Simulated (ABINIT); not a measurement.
# Excitons of CuI (Marshite) on ever denser meshes, part 3 of 4

Aim: the absorption spectrum of CuI (Marshite) with electron-hole interaction, and what each part of the kernel does.

ABINIT 10.8.3; PBE and many-body steps on it, plane waves. Known limits of the many-body steps: not at the basis limit; d shell near the gap, gap tends to lie low; no spin-orbit coupling; bindings not settled in the k mesh.

So far. Step 10 (Empty states on the mesh, 8×8×8 mesh, 25 bands): On this mesh the gap is 1.093 eV. Step 11 (k mesh (8×8×8)): The lowest state lies at 1.389 eV, 0.209 eV under the direct gap.

The database entry behind the starting cell differs from later determinations by our own check (about 0.15 % long (mineral sample)), so it need not match the best structure at ambient conditions.

In doubt: a PseudoDojo file used here is known to give poor structures and forces, which bears on pressures, cells, forces and phonons.

## 12. Empty states on the mesh, 10×10×10 mesh, 25 bands

This step: DFT, PBE, plane waves, norm-conserving pseudopotentials.

Contents of run.abi:

```
acell 3*1.0 Angstrom
rprim 
  0.000000000000 3.031500000000 3.031500000000
  3.031500000000 -0.000000000000 3.031500000000
  3.031500000000 3.031500000000 0.000000000000
ntypat 2
znucl 29 53
natom 2
typat 1 2
xred 
  0.250000000000 0.250000000000 0.250000000000
  0.000000000000 0.000000000000 0.000000000000
pp_dirpath "pseudos"
pseudos "Cu.upf, I.upf"
ecut 42
ngkpt 10 10 10
nshiftk 1
shiftk 0 0 0
kptopt 1
chksymbreak 0
iscf -2
irdden 1
istwfk *1
nband 25
nbdbuf 4
tolwfr 1e-09
nstep 60
prtvol 0
indata_prefix "in"
outdata_prefix "out"
tmpdata_prefix "tmp"
```

Launch:

```console
OMP_NUM_THREADS=1 mpirun -n 8 abinit run.abi > log
```

Numbers of over 12 decimals in the logs are rounded to 6 here.

The program printed:

```text
.Version 10.8.3 of ABINIT. v10.8.2 released Aug 2026.

 Symmetries : space group F-4 3 m (#216); Bravais cF (face-center cubic)
[... echo of the input left out ...]
== DATASET  1 ==================================================================
-   mpi_nproc: 8, omp_nthreads: 1 (-1 if OMP is not activated)

--- !DatasetInfo
iteration_state: {dtset: 1, }
dimensions: {natom: 2, nkpt: 47, mband: 25, nsppol: 1, nspinor: 1, nspden: 1, mpw: 4910, }
cutoff_energies: {ecut:  42.0, pawecutdg:  -1.0, }
[...]
0.07568    0.07568    0.14317    0.14317    0.14317    0.18334    0.32176    0.32176
   0.32176    0.44822    0.49942    0.49942    0.54827    0.54827    0.54827    0.64996
   0.98332
 prteigrs : prtvol=0 or 1, do not print more k-points.

== END DATASET(S) ==============================================================
================================================================================

 -outvars: echo values of variables after computation  --------
            nband          25
             nkpt          47
          spgroup         216
 [... the other variables as echoed above ...]

 Calculation completed.
```

The job ended after 12 s (8 MPI ranks of Arm Neoverse V2, shared host; peak memory 0.61 GiB; 95 s of CPU time).

Numbers from this step:

```yaml
gap: 1.093 eV
k_of_the_valence_top: 0, 0, 0
k_of_the_conduction_bottom: 0, 0, 0
least_direct_gap: 1.093 eV
k_points_computed: 47
lowest_point_of_the_top_converged_band_above_the_valence_top: 10.65 eV
```

On this mesh the gap is 1.093 eV.

## 13. k mesh (10×10×10)

This step: Bethe-Salpeter equation on PBE with a scissors shift, plane waves, norm-conserving pseudopotentials.

run.abi, as its differences from that of step 12:

```diff
@@ -20,10 +20,21 @@
 chksymbreak 0
-iscf -2
+istwfk *1
+occopt 1
+irdwfk 1
+optdriver 99
+bs_calctype 1
+mbpt_sciss 0.505 eV
+bs_loband 11
+nband 14
+bs_exchange_term 1
+bs_coulomb_term 21
+bs_coupling 0
+bs_algorithm 1
+bs_freq_mesh 0 5 0.05 eV
+zcut 0.1 eV
+ecuteps 3
+ecutwfn 21
+inclvkb 2
+mdf_epsinf 6.6
 irdden 1
-istwfk *1
-nband 25
-nbdbuf 4
-tolwfr 1e-09
-nstep 60
-prtvol 0
 indata_prefix "in"
```

The program printed:

```text
.Version 10.8.3 of ABINIT. v10.8.2 released Aug 2026.

 Symmetries : space group F-4 3 m (#216); Bravais cF (face-center cubic)
[... echo of the input left out ...]
== DATASET  1 ==================================================================
-   mpi_nproc: 8, omp_nthreads: 1 (-1 if OMP is not activated)

--- !DatasetInfo
iteration_state: {dtset: 1, }
dimensions: {natom: 2, nkpt: 47, mband: 14, nsppol: 1, nspinor: 1, nspden: 1, mpw: 1759, }
cutoff_energies: {ecut:  21.0, pawecutdg:  -1.0, }
[...]
Writing KS-RPA macroscopic dielectric function without local fields to file: out_RPA_NLF_MDF
 Writing GW-RPA macroscopic dielectric function without local fields to file: out_GW_NLF_MDF
 Writing EXC Macroscopic dielectric function to file: out_EXC_MDF

== END DATASET(S) ==============================================================
================================================================================

 -outvars: echo values of variables after computation  --------
           etotal      0.0000000000E+00
            nband          14
             nkpt          47
          spgroup         216
 [... the other variables as echoed above ...]

 Calculation completed.
```

The job ended after 3.4 min (8 MPI ranks; peak memory 1.6 GiB; 27 min of CPU time).

Numbers from this step:

```
direct gap of the transition levels                            : 1.598 eV
transitions in the window                                      : 3000
first strong exciton (over a fiftieth of the strongest listed) : 1.430 eV
lowest state                                                   : 1.430 eV
binding of the lowest state below the direct gap               : 0.1680 eV
Coulomb term of one mesh cell                                  : 0.1623 eV
```

The binding is 1.0 times the screened Coulomb term of one mesh cell (0.16 eV), so it is not shown settled.

The lowest state lies at 1.430 eV, 0.168 eV under the direct gap.

The ε₂ has structure finer than the step of the table below, so its rows give means over 0.2 eV, whole bins alone (the curve runs from 0 to 5 eV). Peaks (eV: height): BSE 1.45: 1.77, 2.00: 3.42, 3.00: 5.97, 3.45: 4.03, 4.35: 5.92; no electron-hole interaction 1.60: 1.27, 2.20: 2.13, 3.30: 4.47, 3.80: 4.96, 4.75: 6.35; Kohn-Sham, no shift 1.10: 1.26, 1.70: 2.12, 2.80: 4.50, 3.30: 4.96, 4.25: 6.37.

Mean over the three Cartesian directions of q; broadening 0.1 eV; transition window only. Limits: finite bands, cutoff and mesh; d shell near the gap, gap tends to lie low; no spin-orbit coupling; exciton not shown settled in the k mesh. Table of ε₂ by photon energy; means over each step:

```
photon energy (eV)     BSE  no electron-hole interaction  Kohn-Sham, no shift
               0.2  0.0149                       0.00866               0.0186
               0.4  0.0318                        0.0182               0.0420
               0.6  0.0539                        0.0296               0.0813
               0.8  0.0882                        0.0453                0.188
               1.0   0.159                        0.0709                0.754
               1.2   0.407                         0.127                0.752
               1.4    1.41                         0.355                0.442
               1.6   0.825                          1.01                 1.31
               1.8    1.10                         0.475                 1.30
               2.0    2.76                         0.662                 1.05
               2.2    1.43                          1.71                 1.56
               2.4    1.97                         0.951                 1.90
               2.6    3.13                          1.24                 2.18
               2.8    3.46                          1.83                 4.07
               3.0    5.18                          1.85                 2.80
               3.2    3.47                          3.20                 4.16
               3.4    3.61                          3.56                 3.98
               3.6    3.45                          3.19                 2.43
               3.8    2.04                          4.63                 3.14
               4.0    2.57                          2.98                 5.38
               4.2    4.74                          2.54                 6.17
               4.4    5.56                          4.14                 4.94
               4.6    4.00                          5.97                 4.80
               4.8    2.90                          5.88                 2.77
```

The window of bands is narrower than in the first exciton run, so this row is not like for like with it.

## 14. Empty states on the mesh, 12×12×12 mesh, 25 bands

This step: DFT, PBE, plane waves, norm-conserving pseudopotentials.

Contents of run.abi:

```
acell 3*1.0 Angstrom
rprim 
  0.000000000000 3.031500000000 3.031500000000
  3.031500000000 -0.000000000000 3.031500000000
  3.031500000000 3.031500000000 0.000000000000
ntypat 2
znucl 29 53
natom 2
typat 1 2
xred 
  0.250000000000 0.250000000000 0.250000000000
  0.000000000000 0.000000000000 0.000000000000
pp_dirpath "pseudos"
pseudos "Cu.upf, I.upf"
ecut 42
ngkpt 12 12 12
nshiftk 1
shiftk 0 0 0
kptopt 1
chksymbreak 0
iscf -2
irdden 1
istwfk *1
nband 25
nbdbuf 4
tolwfr 1e-09
nstep 60
prtvol 0
indata_prefix "in"
outdata_prefix "out"
tmpdata_prefix "tmp"
```

The program printed:

```text
.Version 10.8.3 of ABINIT. v10.8.2 released Aug 2026.

 Symmetries : space group F-4 3 m (#216); Bravais cF (face-center cubic)
[... echo of the input left out ...]
== DATASET  1 ==================================================================
-   mpi_nproc: 8, omp_nthreads: 1 (-1 if OMP is not activated)

--- !DatasetInfo
iteration_state: {dtset: 1, }
dimensions: {natom: 2, nkpt: 72, mband: 25, nsppol: 1, nspinor: 1, nspden: 1, mpw: 4918, }
cutoff_energies: {ecut:  42.0, pawecutdg:  -1.0, }
[...]
0.07568    0.07568    0.14317    0.14317    0.14317    0.18334    0.32176    0.32176
   0.32176    0.44822    0.49942    0.49942    0.54827    0.54827    0.54827    0.64996
   0.98332
 prteigrs : prtvol=0 or 1, do not print more k-points.

== END DATASET(S) ==============================================================
================================================================================

 -outvars: echo values of variables after computation  --------
            nband          25
             nkpt          72
          spgroup         216
 [... the other variables as echoed above ...]

 Calculation completed.
```

Elapsed: 17 s, on 8 MPI ranks; peak memory 0.66 GiB; 2.3 min of CPU time.

Numbers from this step:

- gap: 1.093 eV
- k of the valence top: 0, 0, 0
- k of the conduction bottom: 0, 0, 0
- least direct gap: 1.093 eV
- k points computed: 72
- lowest point of the top converged band, above the valence top: 10.70 eV

On this mesh the gap is 1.093 eV.

## 15. k mesh (12×12×12)

This step: Bethe-Salpeter equation on PBE with a scissors shift, plane waves, norm-conserving pseudopotentials.

run.abi, as its differences from that of step 14:

```diff
@@ -20,10 +20,21 @@
 chksymbreak 0
-iscf -2
+istwfk *1
+occopt 1
+irdwfk 1
+optdriver 99
+bs_calctype 1
+mbpt_sciss 0.505 eV
+bs_loband 11
+nband 14
+bs_exchange_term 1
+bs_coulomb_term 21
+bs_coupling 0
+bs_algorithm 1
+bs_freq_mesh 0 5 0.05 eV
+zcut 0.1 eV
+ecuteps 3
+ecutwfn 21
+inclvkb 2
+mdf_epsinf 6.6
 irdden 1
-istwfk *1
-nband 25
-nbdbuf 4
-tolwfr 1e-09
-nstep 60
-prtvol 0
 indata_prefix "in"
```

The program printed:

```text
.Version 10.8.3 of ABINIT. v10.8.2 released Aug 2026.

 Symmetries : space group F-4 3 m (#216); Bravais cF (face-center cubic)
[... echo of the input left out ...]
== DATASET  1 ==================================================================
-   mpi_nproc: 8, omp_nthreads: 1 (-1 if OMP is not activated)

--- !DatasetInfo
iteration_state: {dtset: 1, }
dimensions: {natom: 2, nkpt: 72, mband: 14, nsppol: 1, nspinor: 1, nspden: 1, mpw: 1759, }
cutoff_energies: {ecut:  21.0, pawecutdg:  -1.0, }
[...]
Writing KS-RPA macroscopic dielectric function without local fields to file: out_RPA_NLF_MDF
 Writing GW-RPA macroscopic dielectric function without local fields to file: out_GW_NLF_MDF
 Writing EXC Macroscopic dielectric function to file: out_EXC_MDF

== END DATASET(S) ==============================================================
================================================================================

 -outvars: echo values of variables after computation  --------
           etotal      0.0000000000E+00
            nband          14
             nkpt          72
          spgroup         216
 [... the other variables as echoed above ...]

 Calculation completed.
```

Wall time 13 min (8 MPI ranks); peak memory 2.5 GiB.

This step gave:

- direct gap of the transition levels: 1.598 eV
- transitions in the window: 5184
- first strong exciton (over a fiftieth of the strongest listed): 1.458 eV
- lowest state: 1.458 eV
- binding of the lowest state below the direct gap: 0.1405 eV
- Coulomb term of one mesh cell: 0.1353 eV

The binding is 1.0 times the screened Coulomb term of one mesh cell (0.14 eV), so it is not shown settled.

The lowest state lies at 1.458 eV, 0.141 eV under the direct gap.

The window of bands is narrower than in the first exciton run, so this row is not like for like with it.

## 16. Triplet (no exchange term)

run.abi, as its differences from that of step 15:

```diff
@@ -15,3 +15,3 @@
 ecut 42
-ngkpt 12 12 12
+ngkpt 4 4 4
 nshiftk 1
@@ -26,6 +26,6 @@
 mbpt_sciss 0.505 eV
-bs_loband 11
-nband 14
-bs_exchange_term 1
-bs_coulomb_term 21
+bs_loband 9
+nband 15
+bs_exchange_term 0
+bs_coulomb_term 11
 bs_coupling 0
@@ -37,4 +37,3 @@
 inclvkb 2
-mdf_epsinf 6.6
-irdden 1
+irdscr 1
 indata_prefix "in"
```

The program printed:

```text
.Version 10.8.3 of ABINIT. v10.8.2 released Aug 2026.

 Symmetries : space group F-4 3 m (#216); Bravais cF (face-center cubic)
[... echo of the input left out ...]
== DATASET  1 ==================================================================
-   mpi_nproc: 8, omp_nthreads: 1 (-1 if OMP is not activated)

--- !DatasetInfo
iteration_state: {dtset: 1, }
dimensions: {natom: 2, nkpt: 8, mband: 15, nsppol: 1, nspinor: 1, nspden: 1, mpw: 1759, }
cutoff_energies: {ecut:  21.0, pawecutdg:  -1.0, }
[...]
Writing KS-RPA macroscopic dielectric function without local fields to file: out_RPA_NLF_MDF
 Writing GW-RPA macroscopic dielectric function without local fields to file: out_GW_NLF_MDF
 Writing EXC Macroscopic dielectric function to file: out_EXC_MDF

== END DATASET(S) ==============================================================
================================================================================

 -outvars: echo values of variables after computation  --------
           etotal      0.0000000000E+00
            nband          15
             nkpt           8
          spgroup         216
 [... the other variables as echoed above ...]

 Calculation completed.
```

Elapsed: 7.8 s, on 8 MPI ranks; peak memory 0.64 GiB; 61 s of CPU time.

The lowest triplet lies at 1.317 eV; without spin-orbit coupling triplets are dark, so no spectrum is read.

[end of part 3 of 4]

[Paths, hosts, dates, memory and timing lines, banners, echoed tables and standing remarks are left out of the program output.]

[Logs are printed without paths, hosts, clocks, repeated set-up lines and the standing remarks that a program may print on its own settings, such as how far it seeks lower states.]

[Runs of the session that timed out or met a known fault of the program may be left out.]

[Hosts, paths, dates, database ids (printed as entryN), source tags and the programs' standing remarks are cut or masked in the printed files.]

[G0W0 gaps are taken among the corrected bands and points alone; a level outside them can change the order at an edge.]

[Where the unnamed code stands beside ABINIT at settings called matched, ABINIT's density can come from a denser mesh and the files from another edition; pairs whose starting gaps differed by over 0.03 eV were left out, so agreement reads better than it is.]
